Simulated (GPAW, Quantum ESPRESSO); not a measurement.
The O K edge of atom 3 in AlWO4 (Cmmm), with 1 Al at 1.89 Å and 2 W at 2.01 Å (distorted trigonal planar, site symmetry m2m), was computed in 2 ways: excited-electron core hole (neutral cell) and no core hole. Program and functional: Quantum ESPRESSO XSpectra, LDA, without spin-orbit coupling, Lorentzian half width 0.3 eV up to 4 eV, rising linearly to 2.5 eV at 25 eV; cells of 6 and 12 atoms (the run without a hole in the smaller).

Each run is counted from its own lowest empty level or Fermi level and scaled to a mean of 1 over its first 20 eV.

| E (eV) | run 1 | run 2 |
| --- | --- | --- |
| -2.00 | 0.05 | 0.05 |
| -1.25 | 0.08 | 0.08 |
| -0.50 | 0.20 | 0.21 |
| 0.25 | 0.89 | 0.95 |
| 1.00 | 0.62 | 1.21 |
| 1.75 | 0.49 | 1.00 |
| 2.50 | 0.45 | 0.46 |
| 3.25 | 0.43 | 0.23 |
| 4.00 | 1.87 | 0.36 |
| 4.75 | 1.32 | 1.45 |
| 5.50 | 1.02 | 1.33 |
| 6.25 | 1.08 | 0.98 |
| 7.00 | 1.25 | 0.84 |
| 7.75 | 1.38 | 0.87 |
| 8.50 | 1.65 | 0.93 |
| 9.25 | 1.74 | 1.12 |
| 10.00 | 1.65 | 1.34 |
| 10.75 | 1.73 | 1.49 |
| 11.50 | 1.57 | 1.76 |
| 12.25 | 1.20 | 1.86 |
| 13.00 | 0.94 | 1.59 |
| 13.75 | 0.79 | 1.27 |
| 14.50 | 0.70 | 1.05 |
| 15.25 | 0.62 | 0.88 |
| 16.00 | 0.57 | 0.76 |
| 16.75 | 0.55 | 0.68 |
| 17.50 | 0.56 | 0.63 |
| 18.25 | 0.57 | 0.62 |
| 19.00 | 0.58 | 0.62 |
| 19.75 | 0.58 | 0.61 |
| 20.50 | 0.57 | 0.60 |
| 21.25 | 0.57 | 0.58 |
| 22.00 | 0.56 | 0.57 |
| 22.75 | 0.55 | 0.55 |
| 23.50 | 0.54 | 0.53 |
| 24.25 | 0.55 | 0.52 |
| 25.00 | 0.56 | 0.51 |
| 25.75 | 0.57 | 0.51 |
| 26.50 | 0.59 | 0.51 |
| 27.25 | 0.62 | 0.52 |
| 28.00 | 0.65 | 0.54 |
| 28.75 | 0.70 | 0.56 |
| 29.50 | 0.75 | 0.59 |
| 30.25 | 0.81 | 0.64 |
| 31.00 | 0.85 | 0.69 |
| 31.75 | 0.87 | 0.74 |

Which run is which?

Run 1: excited-electron core hole (neutral cell) (area from −2 to 6 eV 5.8, main maxima 0.3 eV (0.91), 4.3 eV (2.35), 9.0 eV (1.76) and 10.8 eV (1.74)). Run 2: no core hole (area from −2 to 6 eV 5.6, main maxima 0.8 eV (1.31), 5.0 eV (1.61) and 12.0 eV (1.87)). With each curve scaled to its own mean, the area from −2 to 6 eV with the hole is 5.8 against 5.6, and the centre of weight from −1 to 20 eV moves by -0.5 eV (first and strongest maxima below 20 eV: 0.8 eV (1.31), 5.0 eV (1.61) and 12.0 eV (1.87) without the hole, 0.3 eV (0.91), 4.3 eV (2.35), 9.0 eV (1.76) and 10.8 eV (1.74) with it); the shape changes all the same, by 42 % r.m.s.

Measured cost of this study's runs, whether or not they are used above (LDA, AlWO4, cutoff 50 Ry), on shared hosts:

| program | run | atoms | k-mesh | core hole | hardware | wall time |
| --- | --- | --- | --- | --- | --- | --- |
| Quantum ESPRESSO's pw.x | SCF | 6 | 6×6×9 | – | 4 MPI ranks of Arm Neoverse V1 | 25 s |
| Quantum ESPRESSO's xspectra.x | a stored spectrum broadened anew | 6 | 7×7×10 | – | 1 thread of Arm Neoverse V1 | 17 s |
| Quantum ESPRESSO's pw.x | SCF | 12 | 6×6×6 | XCH | 4 MPI ranks of Arm Neoverse V1 | 1.7 min |
| Quantum ESPRESSO's xspectra.x | a stored spectrum broadened anew | 12 | 7×7×7 | XCH | 1 thread of Arm Neoverse V1 | 13 s |

Each time is that of one step. Some steps read the files of earlier runs, which need not all be listed here.

[Hosts, paths, dates, database ids (printed as entryN), source tags and the programs' standing remarks are cut or masked in the printed files.]

[Lists of maxima count a maximum above −3 eV only where it reaches 4 % of the highest in the window and stands out from its surroundings by 2 % of it (1.5 % where it reaches 55 %); shoulders and weaker maxima are passed over, and of the rest the first, up to two pre-edge ones and the few strongest are named.]

[This study's Quantum ESPRESSO runs used version 7.5.]
